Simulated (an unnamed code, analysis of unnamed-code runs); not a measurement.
## H_P in BP (F-43m), charge +1

Wanted: the geometry of H_P at charge +1 in BP (F-43m), and the states that it brings. We take a cell of 54 host atoms with 1 P taken out and 1 H put in.

Calculated with the unnamed code; plane-wave PAW DFT, PBE; relaxation and single points of a defect supercell at fixed charge in a uniform background.

## Step 1: The starting structure

The cell holds 54 atoms: 27 B, 26 P and 1 H. Cell: a = 9.648 Å, b = 9.648 Å, c = 9.648 Å, α = 60.0°, β = 60.0°, γ = 60.0°. It derives from BP (space group F-43m). Nearest the centre at fractional (0.250, 0.583, 0.583): H10 at 0.00 Å, B35 at 1.97 Å, B17 at 1.97 Å, B29 at 1.97 Å, B33 at 1.97 Å, P16 at 3.22 Å, P14 at 3.22 Å, P6 at 3.22 Å. The cell carries charge +1.

As a file:

```xyz
54
Lattice="0.0000 6.8221 6.8221 6.8221 0.0000 6.8221 6.8221 6.8221 0.0000" Properties=species:S:1:pos:R:3 pbc="T T T"
B     0.0000    0.0000    0.0000
P     3.4111    3.4111    3.4111
B     2.2740    2.2740    0.0000
P     5.6851    5.6851    3.4111
B     4.5481    4.5481    0.0000
P     7.9592    7.9592    3.4111
B     2.2740    0.0000    2.2740
P     5.6851    3.4111    5.6851
B     4.5481    2.2740    2.2740
H     7.9592    5.6851    5.6851
B     6.8221    4.5481    2.2740
P    10.2332    7.9592    5.6851
B     4.5481    0.0000    4.5481
P     7.9592    3.4111    7.9592
B     6.8221    2.2740    4.5481
P    10.2332    5.6851    7.9592
B     9.0962    4.5481    4.5481
P    12.5073    7.9592    7.9592
B     0.0000    2.2740    2.2740
P     3.4111    5.6851    5.6851
B     2.2740    4.5481    2.2740
P     5.6851    7.9592    5.6851
B     4.5481    6.8221    2.2740
P     7.9592   10.2332    5.6851
B     2.2740    2.2740    4.5481
P     5.6851    5.6851    7.9592
B     4.5481    4.5481    4.5481
P     7.9592    7.9592    7.9592
B     6.8221    6.8221    4.5481
P    10.2332   10.2332    7.9592
B     4.5481    2.2740    6.8221
P     7.9592    5.6851   10.2332
B     6.8221    4.5481    6.8221
P    10.2332    7.9592   10.2332
B     9.0962    6.8221    6.8221
P    12.5073   10.2332   10.2332
B     0.0000    4.5481    4.5481
P     3.4111    7.9592    7.9592
B     2.2740    6.8221    4.5481
P     5.6851   10.2332    7.9592
B     4.5481    9.0962    4.5481
P     7.9592   12.5073    7.9592
B     2.2740    4.5481    6.8221
P     5.6851    7.9592   10.2332
B     4.5481    6.8221    6.8221
P     7.9592   10.2332   10.2332
B     6.8221    9.0962    6.8221
P    10.2332   12.5073   10.2332
B     4.5481    4.5481    9.0962
P     7.9592    7.9592   12.5073
B     6.8221    6.8221    9.0962
P    10.2332   10.2332   12.5073
B     9.0962    9.0962    9.0962
P    12.5073   12.5073   12.5073
```

The host's dielectric constants go in as inputs: 9.31 for the electrons alone, 9.42 with the ions, computed on the host (DFPT, PBEsol, on the r2SCAN cell), and a cell off the functional's own equilibrium shifts the ionic part.

The cell's shortest repeat is 9.6 Å.

Spin is on, and the cell's moment is fixed at 1 μB.

## Step 2: Relaxation, PBE

Each atom starts 0.05 Å or so off its site in a random direction: a symmetric start keeps its symmetry, and would miss off-centre moves and Jahn–Teller distortions. Forces are taken at the zone centre alone. The cell holds 1 electron fewer than the neutral one, with a uniform background that keeps it neutral on the whole. The electron count is odd, so at least one spin is unpaired; this run locks the moment at 1 μB.

Contents of qp1_M1.relax_smeared/input.yaml:

```yaml
crystal:
  lattice:
    - [0.0, 2.27404919, 2.27404919]
    - [2.27404919, 0.0, 2.27404919]
    - [2.27404919, 2.27404919, 0.0]
  atoms:
    - { symbol: B, position: [0.0, 0.0, 0.0] }
    - { symbol: P, position: [0.75, 0.75, 0.75] }
  supercell: [3, 3, 3]
  defects: [{ substitution: { at: 9, symbol: H } }]
total_charge: 1
basis:
  ecutwfc: 420
  xc_grid: 2
hamiltonian:
  xc: pbe
  pseudopotentials: { kind: paw, paw: { folder: soft_1 } }
kpoints:
  mp_grid: { grid: [1, 1, 1] }
magnetization:
  spin_polarized: true
  initial_magnetization: 1
  spin_locking: { lock_magnetization: hard }
scf:
  occupations: { method: fermi_dirac, width: 0.01 }
  max_iter: 80
output:
  forces: true
  charged_corrections: { epsilon: 9.31, static_epsilon: 9.42 }
relax:
  f_tol: 0.01
  max_steps: 80
  random_displacement: { amplitude: 0.05, seed: 3558 }
checkpoint:
  write: "../qp1_M1.relax_smeared.run"
  compress: false
  write_wavefunctions: true
  write_every: 100000
```

Command:

```bash
$ dft run input.yaml --threads 4 --pin off --max-ram 7536MiB --backend cpu --events-out ev --progress --plain --runs-dir out
```

Numbers of over 12 decimals in the logs are rounded to 6 here.

The log of the run:

```text
[... repeated set-up lines and file paths are left out, and long positions are rounded to six places ...]
Engine: dft, aarch64-unknown-linux-gnu
Pseudopotentials: kind: paw
Pseudopotential: B, paw, valence charge 3, recommended cutoff 420 eV (normal), soft_1/B.paw
Pseudopotential: P, paw, valence charge 5, recommended cutoff 420 eV (normal), soft_1/P.paw
Pseudopotential: H, paw, valence charge 1, recommended cutoff 420 eV (normal), soft_1/H.paw
Functional definition: PBE
  parameter kappa = 0.804
  parameter beta = 0.066725
  exchange = pbe_x(kappa = kappa, mu = beta*pi^2/3)
  correlation = pbe_c(beta = beta)
Crystal: 54 atoms, lattice volume = 635.029 Å³
Basis set: ecut = 420 eV, 12339 PW (Γ), exchange–correlation on 144×144×144 points (8 copies of the dense FFT grid, shifted against one another)
Bands: 160, of which v1, the nominal top of the filled ones, is band 106 counted from 1 (105 counted from 0)
Symmetry: 1 space group operations
k-points: 1
Non-local potential: B, projectors of the file, l = 0: 2, l = 1: 2, l = 2: 1
Non-local potential: P, projectors of the file, l = 0: 2, l = 1: 2, l = 2: 1
Non-local potential: H, projectors of the file, l = 0: 2, l = 1: 1
PAW form: soft (Blöchl's): semilocal exchange-correlation on the pseudo side does not see the compensation charge
PAW one-centre angular grid: B, 110 points (default); XC on 64 Gauss nodes
PAW one-centre angular grid: P, 110 points (default); XC on 64 Gauss nodes
PAW one-centre angular grid: H, 110 points (default); XC on 64 Gauss nodes
Starting moments: Σ|m| = 1 μB on 54 of 54 sites
Initial wavefunctions: pseudopotential atomic-orbital guess
Functional: x = pbe(κ = 0.804, μ = 0.219515), c = pbe(β = 0.066725)
SCF iter   1: F=—  HF=-23902.735258 eV  |F-HF|=—  |Δ(HF+E_count)|=         —  Δρ=4.67e-2 (↑4.66e-2 ↓4.67e-2)  dr2=6.19e1  dr2_m=5.22e-2  M=1.000 μB ∫|m|=1.003 μB  β_m=0.30  ethr=3.10e-3  ⟨swp⟩=8.0  Hψ=1618  notcnv=0
preconditioner: auto → Kerker (q_TF=auto, 2.271 Å⁻¹)  [metal: Δε(μ)=0.020 eV  Ē_g=10.232 eV  σ=0.010 eV  W_gap=0.47  n_scr=136 (ndim 8)  ℏωp=21.4 eV  f_vac=0.000  D(μ)=39.07/eV (n_scr^D=410)]
spin=Collinear: Kerker preconditioning applied to the charge; magnetization (m = ρ↑ − ρ↓) channel mixes plain (no charge-response kernel on spin).
SCF iter   2: F=—  HF=-23892.682244 eV  |F-HF|=—  |Δ(HF+E_count)|=    1.01e1  Δρ=3.32e-2 (↑3.30e-2 ↓3.32e-2)  dr2=3.06e1  dr2_m=2.98e-2  M=1.000 μB ∫|m|=1.013 μB  β_m=0.64  ethr=3.10e-3  ⟨swp⟩=2.0  Hψ=542  notcnv=0  defer=92
SCF iter   3: F=—  HF=-23883.353430 eV  |F-HF|=—  |Δ(HF+E_count)|=    9.33e0  Δρ=6.14e-3 (↑6.14e-3 ↓5.44e-3)  dr2=1.14e0  dr2_m=1.39e-2  M=1.000 μB ∫|m|=1.135 μB  β_m=0.79  ethr=3.10e-3  ⟨swp⟩=3.0  Hψ=472  notcnv=0  defer=92
SCF iter   4: F=—  HF=-23883.375882 eV  |F-HF|=—  |Δ(HF+E_count)|=   2.25e-2  Δρ=6.78e-3 (↑6.78e-3 ↓1.71e-3)  dr2=7.78e-1  dr2_m=5.65e-2  M=1.000 μB ∫|m|=1.211 μB  β_m=0.68  ethr=5.41e-4  ⟨swp⟩=3.0  Hψ=534  notcnv=0  defer=92
SCF iter   5: F=—  HF=-23883.364824 eV  |F-HF|=—  |Δ(HF+E_count)|=   1.11e-2  Δρ=1.52e-3 (↑1.52e-3 ↓1.17e-3)  dr2=4.32e-2  dr2_m=1.56e-3  M=1.000 μB ∫|m|=1.217 μB  β_m=0.84  ethr=3.69e-4  ⟨swp⟩=2.5  Hψ=288  notcnv=0  defer=92
SCF iter   6: F=—  HF=-23883.399683 eV  |F-HF|=—  |Δ(HF+E_count)|=   3.49e-2  Δρ=6.66e-4 (↑6.66e-4 ↓4.93e-4)  dr2=1.71e-2  dr2_m=1.73e-4  M=1.000 μB ∫|m|=1.217 μB  β_m=0.73  ethr=2.05e-5  ⟨swp⟩=3.5  Hψ=473  notcnv=0  defer=92
SCF iter   7: F=—  HF=-23883.399176 eV  |F-HF|=—  |Δ(HF+E_count)|=   5.07e-4  Δρ=1.70e-4 (↑1.70e-4 ↓1.37e-4)  dr2=4.13e-4  dr2_m=4.54e-5  M=1.000 μB ∫|m|=1.236 μB  β_m=0.86  ethr=8.13e-6  ⟨swp⟩=2.5  Hψ=377  notcnv=0  defer=92
SCF iter   8: F=—  HF=-23883.399900 eV  |F-HF|=—  |Δ(HF+E_count)|=   7.23e-4  Δρ=9.76e-5 (↑9.76e-5 ↓3.98e-5)  dr2=1.34e-4  dr2_m=1.98e-5  M=1.000 μB ∫|m|=1.237 μB  β_m=0.93  ethr=1.96e-7  ⟨swp⟩=2.0  Hψ=532  notcnv=0  defer=92
SCF iter   9: F=—  HF=-23883.399940 eV  |F-HF|=—  |Δ(HF+E_count)|=   4.02e-5  Δρ=5.11e-5 (↑5.11e-5 ↓1.89e-5)  dr2=3.49e-5  dr2_m=5.22e-6  M=1.000 μB ∫|m|=1.238 μB  β_m=0.97  ethr=6.37e-8  ⟨swp⟩=2.0  Hψ=387  notcnv=0  defer=92
SCF iter  10: F=—  HF=-23883.399949 eV  |F-HF|=—  |Δ(HF+E_count)|=   8.74e-6  Δρ=1.59e-5 (↑1.59e-5 ↓6.60e-6)  dr2=3.16e-6  dr2_m=5.36e-7  M=1.000 μB ∫|m|=1.238 μB  β_m=0.98  ethr=1.65e-8  ⟨swp⟩=2.0  Hψ=421  notcnv=0  defer=92
SCF iter  11: F=—  HF=-23883.399950 eV  |F-HF|=—  |Δ(HF+E_count)|=   1.25e-6  Δρ=4.96e-6 (↑4.96e-6 ↓3.13e-6)  dr2=2.90e-7  dr2_m=6.74e-8  M=1.000 μB ∫|m|=1.238 μB  β_m=0.99  ethr=1.18e-9  ⟨swp⟩=4.0  Hψ=833  notcnv=0
SCF iter  12: F=—  HF=-23883.399950 eV  |F-HF|=—  |Δ(HF+E_count)|=   1.76e-7  Δρ=2.94e-6 (↑2.94e-6 ↓8.31e-7)  dr2=1.22e-7  dr2_m=1.63e-8  M=1.000 μB ∫|m|=1.238 μB  β_m=1.00  ethr=1.38e-10  ⟨swp⟩=3.0  Hψ=699  notcnv=0
SCF iter  13: F=—  HF=-23883.399950 eV  |F-HF|=—  |Δ(HF+E_count)|=   2.55e-8  Δρ=2.82e-6 (↑2.82e-6 ↓5.76e-7)  dr2=1.40e-7  dr2_m=1.14e-8  M=1.000 μB ∫|m|=1.238 μB  β_m=0.80  ethr=5.80e-11  ⟨swp⟩=3.0  Hψ=580  notcnv=0
SCF iter  14: F=-23883.399950 eV  HF=-23883.399950 eV  |F-HF|=2.24e-9  |Δ(HF+E_count)|=   1.28e-9  Δρ=5.14e-7 (↑5.14e-7 ↓2.21e-7)  dr2=3.99e-9  dr2_m=5.16e-10  M=1.000 μB ∫|m|=1.238 μB  ethr=5.80e-11  ⟨swp⟩=2.0  Hψ=487  notcnv=0
SCF 1 converged in 14 iterations: F = -23883.399950 eV  dr2 = 3.99e-9
  greatest PAW one-centre occupation: 0.757 electrons in one spin orbital (limit 2), on the P atom at site 45 (counted from 0), in its partial waves of l = 0
relax step   1: F+E_penalty+E_count = -23883.39995015 eV  Δ(F+E_penalty+E_count) = +0.000e0 eV  max|allowed force component| = 1.865e0 eV/Å  Δτ_max = 0.0000 Å  (14 SCF iters, dr2 threshold 2.50e-6 eV, accepted)
[... the SCF cycles and remarks between the steps are left out from here to the last step ...]
relax step   2: F+E_penalty+E_count = -23884.98032084 eV  Δ(F+E_penalty+E_count) = -1.580e0 eV  max|allowed force component| = 9.627e-1 eV/Å  Δτ_max = 0.1950 Å  (10 SCF iters, dr2 threshold 1.00e-4 eV, accepted)
relax step   3: F+E_penalty+E_count = -23885.64805201 eV  Δ(F+E_penalty+E_count) = -6.677e-1 eV  max|allowed force component| = 9.970e-1 eV/Å  Δτ_max = 0.1986 Å  (8 SCF iters, dr2 threshold 5.79e-5 eV, accepted)
relax step   4: F+E_penalty+E_count = -23886.22543809 eV  Δ(F+E_penalty+E_count) = -5.774e-1 eV  max|allowed force component| = 1.530e0 eV/Å  Δτ_max = 0.1977 Å  (7 SCF iters, dr2 threshold 1.00e-4 eV, accepted)
relax step   5: F+E_penalty+E_count = -23886.79497849 eV  Δ(F+E_penalty+E_count) = -5.695e-1 eV  max|allowed force component| = 1.112e0 eV/Å  Δτ_max = 0.1966 Å  (6 SCF iters, dr2 threshold 1.00e-4 eV, accepted)
relax step   6: F+E_penalty+E_count = -23886.85943594 eV  Δ(F+E_penalty+E_count) = -6.446e-2 eV  max|allowed force component| = 1.810e0 eV/Å  Δτ_max = 0.1949 Å  (5 SCF iters, dr2 threshold 1.00e-4 eV, accepted)
relax step   7: F+E_penalty+E_count = -23886.99039412 eV  Δ(F+E_penalty+E_count) = -1.310e-1 eV  max|allowed force component| = 3.094e-1 eV/Å  Δτ_max = 0.0923 Å  (5 SCF iters, dr2 threshold 1.00e-4 eV, accepted)
relax step   8: F+E_penalty+E_count = -23886.99559314 eV  Δ(F+E_penalty+E_count) = -5.199e-3 eV  max|allowed force component| = 8.410e-2 eV/Å  Δτ_max = 0.0428 Å  (6 SCF iters, dr2 threshold 5.98e-6 eV, accepted)
relax step   9: F+E_penalty+E_count = -23886.99939493 eV  Δ(F+E_penalty+E_count) = -3.802e-3 eV  max|allowed force component| = 9.019e-3 eV/Å  Δτ_max = 0.0203 Å  (7 SCF iters, dr2 threshold 4.42e-7 eV, accepted)
iter 1 solved again at ethr=2.43e-12 eV; its pass at ethr=3.10e-3 eV (dr2=5.13e-9 eV) is discarded
SCF iter   1: F=—  HF=-23886.999395 eV  |F-HF|=—  |Δ(HF+E_count)|=         —  Δρ=4.69e-7 (↑4.69e-7 ↓3.05e-7)  dr2=5.15e-9  dr2_m=3.19e-10  M=1.000 μB ∫|m|=1.192 μB  β_m=0.30  ethr=2.43e-12  ⟨swp⟩=1.0  Hψ=888  notcnv=0  defer=92
SCF iter   2: F=-23886.999395 eV  HF=-23886.999395 eV  |F-HF|=8.04e-10  |Δ(HF+E_count)|=  5.49e-10  Δρ=3.22e-7 (↑3.22e-7 ↓2.45e-7)  dr2=1.95e-9  dr2_m=1.91e-10  M=1.000 μB ∫|m|=1.192 μB  ethr=2.43e-12  ⟨swp⟩=2.0  Hψ=487  notcnv=0
SCF 10 converged in 2 iterations: F = -23886.999395 eV  dr2 = 1.95e-9
relax step  10: F+E_penalty+E_count = -23886.99939493 eV  Δ(F+E_penalty+E_count) = -2.030e-9 eV  max|allowed force component| = 9.020e-3 eV/Å  Δτ_max = 0.0000 Å  (2 SCF iters, accepted)
NSCF: frozen V_eff on 1 k-points
the band table was solved once a step of the walk had ended and its energy, with any forces and stress, was formed, with the checks that follow a solve (1694 applications of the Hamiltonian). They found nothing against the state; [...]
SCF converged after 2 iterations
Magnetization: 1.0000 μB (106.0000 up, 105.0000 down)
Absolute magnetization: 1.1966 μB (∫|ρ↑−ρ↓|, with the PAW one-centre terms)
Spin contamination: 0.0064 ħ² per cell (⟨S²⟩ above its minimum at these occupations)
Per-site moments (μB) at R_I (Å): [(0.00286142, 0.810291), (0.00127619, 0.811214), (0.00332923, 0.808721), [... 51 left out ...]
Free energy (F): -23886.999395 eV
Harris-Foulkes:  -23886.999395 eV  (|F-HF|=8.04e-10)
Internal energy: -23886.999395 eV  (E = F + TS)
E sigma→0 (E₀):  -23886.999395 eV
Fermi energy:    9.278513 (↑ 9.649715, ↓ 9.003866) eV
--- Per-component energies (eV) ---
  E_band       = 524.398495
  E_kinetic    = 3219.543907
  E_local      = -1920.539001  (includes V_loc(G=0)·N_el)
  E_nonlocal   = 1033.755463
  E_hartree    = 561.927744
  E_xc         = -2808.456204
  E_vxc        = -2663.788714  (∫ρ·V_xc dr)
  E_paw        = -16621.991201  (= ΣΔE_a)
  E_vpaw       = -268.427985  (= ΣTr[D̂ρ^β])
  E_aug_tail   = -0.000852  (compensation charges beyond the density's cutoff)
  E_ewald      = -7351.239252
  E_smearing   = -0.000000  (= −TS)
  E_closure    = 0.000000  (closes the sum)
  E_deformation_potential = 15.786771  (in the stress; not in F)
  Σ components = -23886.999395   (vs F -23886.999395, Δ=0.00e0)
--- Forces (eV/Å), atoms counted from 1 ---
  atom   1  B      0.00179644    -0.00195440     0.00249271
  atom   2  P     -0.00070798     0.00173508    -0.00018040
  [... 1 atom left out ...]
  atom   4  P     -0.00727419     0.00308585    -0.00394926
  [... 3 atoms left out ...]
  atom   8  P     -0.00011849     0.00440165     0.00819875
  [... 1 atom left out ...]
  atom  10  H      0.00394860     0.00240845    -0.00005400
  [... 3 atoms left out ...]
  atom  14  P     -0.00490758    -0.00095584     0.00097899
  [... 1 atom left out ...]
  atom  16  P      0.00133786    -0.00077513     0.00077402
  atom  17  B     -0.00258814     0.00126785    -0.00482130
  [... 8 atoms left out ...]
  atom  26  P      0.00036707    -0.00611753    -0.00435664
  [... 2 atoms left out ...]
  atom  29  B      0.00219958    -0.00269243     0.00305637
  [... 3 atoms left out ...]
  atom  33  B     -0.00546199     0.00165904    -0.00271115
  [... 1 atom left out ...]
  atom  35  B     -0.00333608     0.00529906    -0.00245250
  [... 19 atoms left out ...]
  max |Σ_I F_I| component: 3.10e-5 eV/Å
--- Charged-cell corrections in eV (Makov–Payne, q = +1.000 e, ε = 9.420) ---
  F (periodic)     = -23886.999395  (uncorrected; the corrections below are reported, never added to it)
  E_corr1          = +0.256830  (monopole, q²α_M/2εL)
  F Makov-Payne    = -23886.742565  (F + E_corr1; no measured alignment; for a localised charge, not one spread in a band: unchecked)
  no potential alignment in this run, which stands beside a crystal: run the host's input off dft write-host-input, and read the two finished runs by dft place-levels (neither reads a slab, a wire or a sheet, whose cell leaves a vacuum)
--- Band table (eV) ---
  k-point 0 ↑: bands = ["-6.4725", "-4.6900", "-4.6897", "-4.6749", [... 152 left out ...] "15.2545", "15.2548", "15.3657", "16.5294"]
  k-point 0 ↓: bands = ["-6.4554", "-4.6628", "-4.6625", "-4.6596", [... 152 left out ...] "15.3080", "15.3083", "15.4363", "16.5846"]
--- Relaxed structure (10 steps of the walk, 10 accepted, 0 SCFs on fresh bases) ---
  F+E_penalty+E_count = -23886.99939493 eV   max|allowed force component| = 9.020e-3 eV/Å
  atoms:
    - { symbol: B, position: [-0.001140, 0.001861, -0.000186] }
    - { symbol: P, position: [0.249205, 0.252250, 0.249450] }
    [... 1 atom left out ...]
    - { symbol: P, position: [0.248640, 0.252063, 0.582201] }
    [... 3 atoms left out ...]
    - { symbol: P, position: [0.248005, 0.583811, 0.251692] }
    [... 1 atom left out ...]
    - { symbol: H, position: [0.285427, 0.477130, 0.618701] }
    [... 3 atoms left out ...]
    - { symbol: P, position: [0.247814, 0.919736, 0.251469] }
    [... 1 atom left out ...]
    - { symbol: P, position: [0.247865, 0.919736, 0.581394] }
    - { symbol: B, position: [-0.040356, 0.681704, 0.679496] }
    [... 8 atoms left out ...]
    - { symbol: P, position: [0.583314, 0.583793, 0.251711] }
    [... 2 atoms left out ...]
    - { symbol: B, position: [0.336993, 0.322309, 0.670516] }
    [... 3 atoms left out ...]
    - { symbol: B, position: [0.345969, 0.681713, 0.293179] }
    [... 1 atom left out ...]
    - { symbol: B, position: [0.345994, 0.681722, 0.679506] }
    [... 19 atoms left out ...]
```

Wall time 58 s (4 threads of Arm Neoverse V1, shared host); peak memory 1 GiB.

Step by step:

```
step  energy less that of the first step (eV)  largest force component (eV/Å)
   1                                   0.0000                          1.8647
   2                                  -1.5804                          0.9627
   3                                  -2.2481                          0.9970
   4                                  -2.8255                          1.5302
   5                                  -3.3950                          1.1123
   6                                  -3.4595                          1.8101
   7                                  -3.5904                          0.3094
   8                                  -3.5956                          0.0841
   9                                  -3.5994                          0.0090
  10                                  -3.5994                          0.0090
```

The atoms that moved most (Å, from the sites as typed, ahead of the random displacement, the mean shift of all atoms taken out):

```
atom      dx      dy      dz  length
 H10  -0.486   0.483  -0.484   0.839
 B35   0.188   0.174   0.188   0.317
 B17   0.187  -0.188  -0.174   0.317
 B33  -0.174  -0.187   0.187   0.317
 B29  -0.052   0.051  -0.052   0.089
 P14   0.028  -0.005   0.005   0.029
 P52   0.005  -0.005   0.028   0.029
 P16   0.005  -0.028   0.005   0.028
```

The largest force component ends at 0.0090 eV/Å, within the tolerance of 0.01 eV/Å. The energy fell by 3.60 eV, counted from the randomly displaced start.

Neighbours of H10 at the end:

```
atom  distance (Å)
 B29         1.220
  P4         2.574
 P22         2.575
  P6         2.576
 B33         2.687
 B17         2.689
 B35         2.690
  P8         3.315
 P26         3.316
 P46         3.316
 P28         3.318
 P48         3.318
 P12         3.319
```

Among the atoms that came to bonding distance: B29–H10 1.22 Å (from 1.97).

[end of part 1 of 2]

[Logs are printed without paths, hosts, clocks, repeated set-up lines and the standing remarks that a program may print on its own settings, such as how far it seeks lower states.]

[Hosts, paths, dates, database ids (printed as entryN), source tags and the programs' standing remarks are cut or masked in the printed files.]

[A defect's name tells the site on which it was built; relaxed atoms can leave that site.]

[For some hosts the program warned that the k-mesh of the response run may be too coarse for force constants and the static dielectric constant; such warnings are not shown here.]
